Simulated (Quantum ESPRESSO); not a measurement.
# TiO: which magnetic order is lowest, part 2 of 2

Wanted: the moments of TiO and the energy of each order that was tried.

Quantum ESPRESSO 7.5; PBE; plane waves with GBRV 1.5 PBE potentials, no spin-orbit coupling.

So far, absolute magnetization (μB): step 2 (run 1 (ferro +++)) 0.953.

## 3. Run 2, typed as ferri ++−

The input, pw.in:

```
&CONTROL
  calculation = 'scf'
  prefix = 'pwscf'
  outdir = './tmp'
  pseudo_dir = './pseudo'
  disk_io = 'nowf'
/
&SYSTEM
  ibrav = 0
  celldm(1) = 8
  nat = 6
  ntyp = 3
  ecutwfc = 40
  ecutrho = 280
  nbnd = 38
  occupations = 'smearing'
  smearing = 'fd'
  degauss = 0.00367493
  nspin = 2
  starting_magnetization(1) = 0.0833
  starting_magnetization(2) = -0.0833
  starting_magnetization(3) = 0
/
&ELECTRONS
  conv_thr = 1.2d-08
  electron_maxstep = 150
  mixing_beta = 0.3
/
ATOMIC_SPECIES
Ti1    47.8670 ti_pbe_v1.4.uspp.F.UPF
Ti2    47.8670 ti_pbe_v1.4.uspp.F.UPF
O      15.9990 o_pbe_v1.2.uspp.F.UPF
CELL_PARAMETERS alat
   0.9653354102840    0.0000000000000    0.0000000000000
   0.0000000000000    0.9653354102840    0.0000000000000
   0.0000000000000    0.0000000000000    0.9653354102840
ATOMIC_POSITIONS crystal
Ti1     0.5000000000    0.5000000000    0.0000000000
Ti1     0.0000000000    0.5000000000    0.5000000000
Ti2     0.5000000000    0.0000000000    0.5000000000
O       0.0000000000    0.5000000000    0.0000000000
O       0.5000000000    0.0000000000    0.0000000000
O       0.0000000000    0.0000000000    0.5000000000
K_POINTS automatic
6 6 6 0 0 0
```

Launch:

```console
$ OMP_NUM_THREADS=1 mpirun -n 2 pw.x -nk 2 -in pw.in > pw.out
```

What it wrote:

```text
[banner, memory and clock lines left out]
Program PWSCF v.7.5 starts

     Message from routine setup:
     using ibrav=0 with symmetry is DISCOURAGED, use correct ibrav instead

     bravais-lattice index     =            0
     lattice parameter (alat)  =       8.0000  a.u.
     unit-cell volume          =     460.5796 (a.u.)^3
     number of atoms/cell      =            6
     number of atomic types    =            3
     number of electrons       =        54.00
     number of Kohn-Sham states=           38
     kinetic-energy cutoff     =      40.0000  Ry
     charge density cutoff     =     280.0000  Ry
     scf convergence threshold =      1.2E-08
     mixing beta               =       0.3000
     number of iterations used =            8  plain     mixing
     Exchange-correlation= SLA  PW   PBE  PBE
                           (   1   4   3   4   0   0   0)

     celldm(1)=   8.000000  celldm(2)=   0.000000  celldm(3)=   0.000000
     celldm(4)=   0.000000  celldm(5)=   0.000000  celldm(6)=   0.000000

     crystal axes: (cart. coord. in units of alat)
               a(1) = (   0.965335   0.000000   0.000000 )
               a(2) = (   0.000000   0.965335   0.000000 )
               a(3) = (   0.000000   0.000000   0.965335 )

     reciprocal axes: (cart. coord. in units 2 pi/alat)
               b(1) = (  1.035909  0.000000  0.000000 )
               b(2) = (  0.000000  1.035909  0.000000 )
               b(3) = (  0.000000  0.000000  1.035909 )

     PseudoPot. # 1 for Ti read from file:
     ti_pbe_v1.4.uspp.F.UPF
     Pseudo is Ultrasoft + core correction, Zval = 12.0

     PseudoPot. # 2 for Ti read from file:
     ti_pbe_v1.4.uspp.F.UPF
     Pseudo is Ultrasoft + core correction, Zval = 12.0

     PseudoPot. # 3 for O  read from file:
     o_pbe_v1.2.uspp.F.UPF
     Pseudo is Ultrasoft + core correction, Zval =  6.0

     atomic species   valence    mass     pseudopotential
     Ti1              12.00    47.86700     Ti( 1.00)
     Ti2              12.00    47.86700     Ti( 1.00)
     O                 6.00    15.99900     O ( 1.00)

     Starting magnetic structure
     atomic species   magnetization
     Ti1             0.083
     Ti2            -0.083
     O               0.000

     16 Sym. Ops., with inversion, found

   Cartesian axes

     site n.     atom                  positions (alat units)
         1        Ti1    tau(   1) = (   0.4826677   0.4826677   0.0000000  )
         2        Ti1    tau(   2) = (   0.0000000   0.4826677   0.4826677  )
         3        Ti2    tau(   3) = (   0.4826677   0.0000000   0.4826677  )
         4        O      tau(   4) = (   0.0000000   0.4826677   0.0000000  )
         5        O      tau(   5) = (   0.4826677   0.0000000   0.0000000  )
         6        O      tau(   6) = (   0.0000000   0.0000000   0.4826677  )

     number of k points=    40  Fermi-Dirac smearing, width (Ry)=  0.0037
                       cart. coord. in units 2pi/alat
        k(    1) = (   0.0000000   0.0000000   0.0000000), wk =   0.0046296
        k(    2) = (   0.0000000   0.0000000   0.1726516), wk =   0.0185185
        k(    3) = (   0.0000000   0.0000000   0.3453031), wk =   0.0185185
        k(    4) = (   0.0000000   0.0000000  -0.5179547), wk =   0.0092593
        k(    5) = (   0.0000000   0.1726516   0.1726516), wk =   0.0370370
        [... 35 further k-points ...]

     Dense  grid:    36377 G-vectors     FFT dimensions: (  45,  45,  45)

     Smooth grid:    15659 G-vectors     FFT dimensions: (  32,  32,  32)

     Check: negative core charge=   -0.000008
     Generating pointlists ...
     new r_m :   0.1991 (alat units)  1.5928 (a.u.) for type    1
     new r_m :   0.1991 (alat units)  1.5928 (a.u.) for type    2
     new r_m :   0.1991 (alat units)  1.5928 (a.u.) for type    3

     Initial potential from superposition of free atoms

     starting charge      50.9999, renormalised to      54.0000

     negative rho (up, down):  2.809E-03 2.655E-03
     Starting wfcs are   42 randomized atomic wfcs

     Self-consistent Calculation

     iteration #  1     ecut=    40.00 Ry     beta= 0.30
     Davidson diagonalization with overlap
     ethr =  1.00E-02,  avg # of iterations =  3.1

     negative rho (up, down):  2.741E-03 2.806E-03

     total energy              =    -455.25147348 Ry
     estimated scf accuracy    <       0.65380535 Ry

     total magnetization       =     0.48 Bohr mag/cell
     absolute magnetization    =     0.94 Bohr mag/cell

     iteration #  2     ecut=    40.00 Ry     beta= 0.30
     Davidson diagonalization with overlap
     ethr =  1.21E-03,  avg # of iterations =  2.0

     negative rho (up, down):  2.389E-03 2.684E-03

     total energy              =    -455.26737418 Ry
     estimated scf accuracy    <       0.14286775 Ry

     total magnetization       =     0.52 Bohr mag/cell
     absolute magnetization    =     1.00 Bohr mag/cell

     [... further iterations left out ...]

     iteration # 17     ecut=    40.00 Ry     beta= 0.30
     Davidson diagonalization with overlap
     ethr =  4.85E-10,  avg # of iterations =  3.3

     negative rho (up, down):  1.108E-03 2.275E-03

     total energy              =    -455.29611907 Ry
     estimated scf accuracy    <       0.00000003 Ry

     total magnetization       =     0.94 Bohr mag/cell
     absolute magnetization    =     0.95 Bohr mag/cell

     iteration # 18     ecut=    40.00 Ry     beta= 0.30
     Davidson diagonalization with overlap
     ethr =  5.57E-11,  avg # of iterations =  3.3

     negative rho (up, down):  1.108E-03 2.275E-03

     Magnetic moment per site  (integrated on atomic sphere of radius R)
     atom   1 (R=0.199)  charge=  8.8745  magn=  0.1743
     atom   2 (R=0.199)  charge=  8.8745  magn=  0.1743
     atom   3 (R=0.199)  charge=  8.8745  magn=  0.1742
     atom   4 (R=0.199)  charge=  5.6382  magn=  0.0040
     atom   5 (R=0.199)  charge=  5.6382  magn=  0.0040
     atom   6 (R=0.199)  charge=  5.6382  magn=  0.0040

     End of self-consistent calculation

     [... lines left out ...]
     the Fermi energy is    12.8909 ev

!    total energy              =    -455.29611920 Ry
     estimated scf accuracy    <          3.7E-09 Ry
     smearing contrib. (-TS)   =      -0.00285188 Ry
     internal energy E=F+TS    =    -455.29326731 Ry

     The total energy is F=E-TS. E is the sum of the following terms:
     one-electron contribution =    -139.93841287 Ry
     hartree contribution      =      96.37104651 Ry
     xc contribution           =     -76.27439416 Ry
     ewald contribution        =    -335.45150679 Ry

     total magnetization       =     0.94 Bohr mag/cell
     absolute magnetization    =     0.95 Bohr mag/cell

     convergence has been achieved in  18 iterations
```

It took 86 s on 2 MPI ranks of Arm Neoverse V1, shared host; peak memory 0.39 GiB; 2.9 min of CPU time.

Spin moment in the atom's sphere by atom:

| atom | spin moment in the atom's sphere (μB) |
| --- | --- |
| Ti1 | 0.174 |
| Ti2 | 0.174 |
| Ti3 | 0.174 |
| O4 | 0.004 |
| O5 | 0.004 |
| O6 | 0.004 |

Numbers from this step:

| Item | Value |
| --- | --- |
| smearing term TS | 0.03880 eV |
| magnetization | 0.942 μB |
| absolute magnetization | 0.953 μB |
| final state | ferromagnetic |

The typed signs were not kept.

Spin density in the ac plane at fractional y = 0.000, with atoms of Ti and O within 0.2 Å of it.

Values in e/Å³, 14 rows by 14 columns, each cell a mean:
```
 0.00  0.00  0.00  0.00  0.00  0.00  0.00  0.00  0.00  0.00  0.00  0.00  0.00  0.00
 0.00  0.00  0.00  0.00  0.00  0.00  0.00  0.00  0.00  0.00  0.00  0.00  0.00  0.00
 0.00  0.00  0.00  0.00  0.00  0.00  0.00  0.00  0.00  0.00  0.00  0.00  0.00  0.00
 0.00  0.00  0.00  0.00  0.00  0.00  0.00  0.00  0.00  0.00  0.00  0.00  0.00  0.00
 0.00  0.00  0.00  0.00  0.00  0.01  0.01  0.01  0.01  0.00  0.00  0.00  0.00  0.00
-0.01  0.00  0.00  0.00  0.01  0.02  0.05  0.05  0.03  0.01  0.00  0.00  0.00  0.00
 0.00  0.01  0.00  0.00  0.01  0.03  0.09  0.10  0.05  0.01  0.00  0.00  0.00  0.00
 0.00  0.00  0.00  0.00  0.01  0.03  0.08  0.09  0.05  0.01  0.00  0.00  0.00  0.00
-0.01  0.00  0.00  0.00  0.01  0.02  0.03  0.03  0.02  0.01  0.00  0.00  0.00  0.00
 0.00  0.00  0.00  0.00  0.00  0.01  0.01  0.01  0.01  0.00  0.00  0.00  0.00  0.00
 0.00  0.00  0.00  0.00  0.00  0.00  0.00  0.00  0.00  0.00  0.00  0.00  0.00  0.00
 0.00  0.00  0.00  0.00  0.00  0.00  0.00  0.00  0.00  0.00  0.00  0.00  0.00  0.00
 0.00  0.00  0.00  0.00  0.00  0.00  0.00  0.01  0.00  0.00  0.00  0.00  0.00  0.00
 0.00  0.00  0.00  0.00  0.00 -0.01  0.00  0.00 -0.01  0.00  0.00  0.00  0.00  0.00
```
Columns run along a (4.1 Å), rows up along c (4.1 Å). Atoms in or near the plane, at fractional coordinates: Ti at (0.50, 0.50), O at (0.50, 0.00), O at (0.00, 0.50).

Valence density in the ac plane at fractional y = 0.000, with atoms of Ti and O within 0.2 Å of it. It is the smooth field of the valence electrons, not physical close to the nuclei.

Ten even steps from '0' (0.0 e/Å³) to '9' (7.4 e/Å³), each cell a mean:
```
00000388510000
00000134200000
00000011000000
00000000000000
11000122100001
53100499610025
95101785920148
85101798920138
42000277410013
10000011000000
00000000000000
00000011100000
00000255310000
00001489510000
```
Columns run along a (4.1 Å), rows up along c (4.1 Å). Atoms in or near the plane, at fractional coordinates: Ti at (0.50, 0.50), O at (0.50, 0.00), O at (0.00, 0.50).

## 4. Run 3, typed as no spin polarisation

The input, pw.in:

```
&CONTROL
  calculation = 'scf'
  prefix = 'pwscf'
  outdir = './tmp'
  pseudo_dir = './pseudo'
  disk_io = 'nowf'
/
&SYSTEM
  ibrav = 0
  celldm(1) = 8
  nat = 6
  ntyp = 2
  ecutwfc = 40
  ecutrho = 280
  nbnd = 37
  occupations = 'smearing'
  smearing = 'fd'
  degauss = 0.00367493
/
&ELECTRONS
  conv_thr = 1.2d-08
  electron_maxstep = 150
  mixing_beta = 0.3
/
ATOMIC_SPECIES
Ti     47.8670 ti_pbe_v1.4.uspp.F.UPF
O      15.9990 o_pbe_v1.2.uspp.F.UPF
CELL_PARAMETERS alat
   0.9653354102840    0.0000000000000    0.0000000000000
   0.0000000000000    0.9653354102840    0.0000000000000
   0.0000000000000    0.0000000000000    0.9653354102840
ATOMIC_POSITIONS crystal
Ti      0.5000000000    0.5000000000    0.0000000000
Ti      0.0000000000    0.5000000000    0.5000000000
Ti      0.5000000000    0.0000000000    0.5000000000
O       0.0000000000    0.5000000000    0.0000000000
O       0.5000000000    0.0000000000    0.0000000000
O       0.0000000000    0.0000000000    0.5000000000
K_POINTS automatic
6 6 6 0 0 0
```

What it wrote:

```text
     [... lines left out ...]
Program PWSCF v.7.5 starts
     [... lines left out ...]
     number of atoms/cell      =            6
     [... lines left out ...]
     number of electrons       =        54.00
     number of Kohn-Sham states=           37
     kinetic-energy cutoff     =      40.0000  Ry
     charge density cutoff     =     280.0000  Ry
     scf convergence threshold =      1.2E-08
     [... lines left out ...]
     48 Sym. Ops., with inversion, found
     [... lines left out ...]
     number of k points=    20  Fermi-Dirac smearing, width (Ry)=  0.0037
     [... lines left out ...]
     iteration # 11     ecut=    40.00 Ry     beta= 0.30
     [... lines left out ...]
     the Fermi energy is    12.8864 ev
!    total energy              =    -455.29569928 Ry
     estimated scf accuracy    <          1.9E-09 Ry
     smearing contrib. (-TS)   =      -0.00434068 Ry
     [... lines left out ...]
     convergence has been achieved in  11 iterations
```

The job ended after 15 s (2 MPI ranks; peak memory 0.21 GiB; 29 s of CPU time).

Numbers from this step:

| Quantity | Value |
| --- | --- |
| smearing term TS | 0.05906 eV |
| final state | non-magnetic (no spin polarisation) |

## 5. An input with a fault

One input was spoiled on purpose, to see how the program answers.

The input, pw.in:

```
&CONTROL
  calculation = 'scf'
  prefix = 'pwscf'
  outdir = './tmp'
  pseudo_dir = './pseudo'
  disk_io = 'nowf'
/
&SYSTEM
  ibrav = 0
  nat = 6
  ntyp = 2
  ecutwfc = 40
  ecutrho = 280
  nbnd = 39
  occupations = 'smearing'
  smearing = 'fd'
  degauss = 0.00367493
  nspin = 2
  starting_magnetization(1) = 0.0833
  starting_magnetization(2) = 0
/
&ELECTRONS
  conv_thr = 1.2d-08
  electron_maxstep = 100
  mixing_beta = 0.3
/
ATOMIC_SPECIES
Ti     47.8670 missing.upf
O      15.9990 o_pbe_v1.2.uspp.F.UPF
CELL_PARAMETERS angstrom
   4.0866680000    0.0000000000    0.0000000000
   0.0000000000    4.0866680000    0.0000000000
   0.0000000000    0.0000000000    4.0866680000
ATOMIC_POSITIONS crystal
Ti      0.5000000000    0.5000000000    0.0000000000
Ti      0.0000000000    0.5000000000    0.5000000000
Ti      0.5000000000    0.0000000000    0.5000000000
O       0.0000000000    0.5000000000    0.0000000000
O       0.5000000000    0.0000000000    0.0000000000
O       0.0000000000    0.0000000000    0.5000000000
K_POINTS automatic
6 6 6 0 0 0
```

What it wrote:

```text
     [... lines left out ...]
Program PWSCF v.7.5 starts
     Error in routine readpp (1):
     file ./pseudo/missing.upf not found
 %%%%%%%%%%%%%%%%%%%%%%%%%%%%%%%%%%%%%%%%%%%%%%%%%%%%%%%%%%%%%%%%%%%%%%%%%%%%%%
     stopping ...
```

Wall time 0.74 s (2 MPI ranks); peak memory 0.06 GiB.

The input was rejected at the start.

The program's message: “readpp (1): file ./pseudo/missing.upf not found”

The fault put into the input: a potential file that isn't there.

## 6. Energies of the orders

An order is kept where moments of 0.15 μB or more survive with the typed signs; meshes match where a doubled cell samples the same k points as the first cell.

Orders:

| start | final state | typed order kept | energy over the lowest (meV a seeded atom) | largest site moment (μB) | net moment (μB a cell of the first run) | mesh matched | CPU time (s) |
| --- | --- | --- | --- | --- | --- | --- | --- |
| ferro +++ | ferromagnetic | yes | 0 | 0.1743 | 0.9417 | yes | 74.29 |
| ferri ++- | ferromagnetic | no | 0 | 0.1743 | 0.9417 | yes | 172.4 |
| no spin polarisation | non-magnetic | - | 1.904 | 0 | 0 | yes | 29.43 |

## 7. What came out

| Property | Result |
| --- | --- |
| lowest state found | ferromagnetic (from ferro +++ and ferri ++-) |
| largest site moment | 0.174 μB |
| state without moments | 1.90 meV a seeded atom higher |

**Reading.** At this level spin polarisation gains little. 1 start left the typed signs, so such an energy belongs to the state reached, not the one typed. Only these 3 starts were compared; other wavevectors, canted and longer-period orders were not. No Hubbard term acts here. In such compounds local and semilocal functionals without one often delocalise the d electrons, and can shrink or lose moments and miss the size, sign and order of the couplings. The smearing term is large for its width, so states at the Fermi level are partly filled: at this level the cell is a metal or has a gap of a few widths at most.

[Logs and program files are shortened in this print: banners, set-up blocks, solver, clock and traceback lines can be left out without a mark of their own.]

[Logs are printed without paths, hosts, clocks, repeated set-up lines and the standing remarks that a program may print on its own settings, such as how far it seeks lower states.]

[Hosts, paths, dates, database ids (printed as entryN), source tags and the programs' standing remarks are cut or masked in the printed files.]

[Where a cell is said to come from a database of computed structures, the database is the Materials Project.]
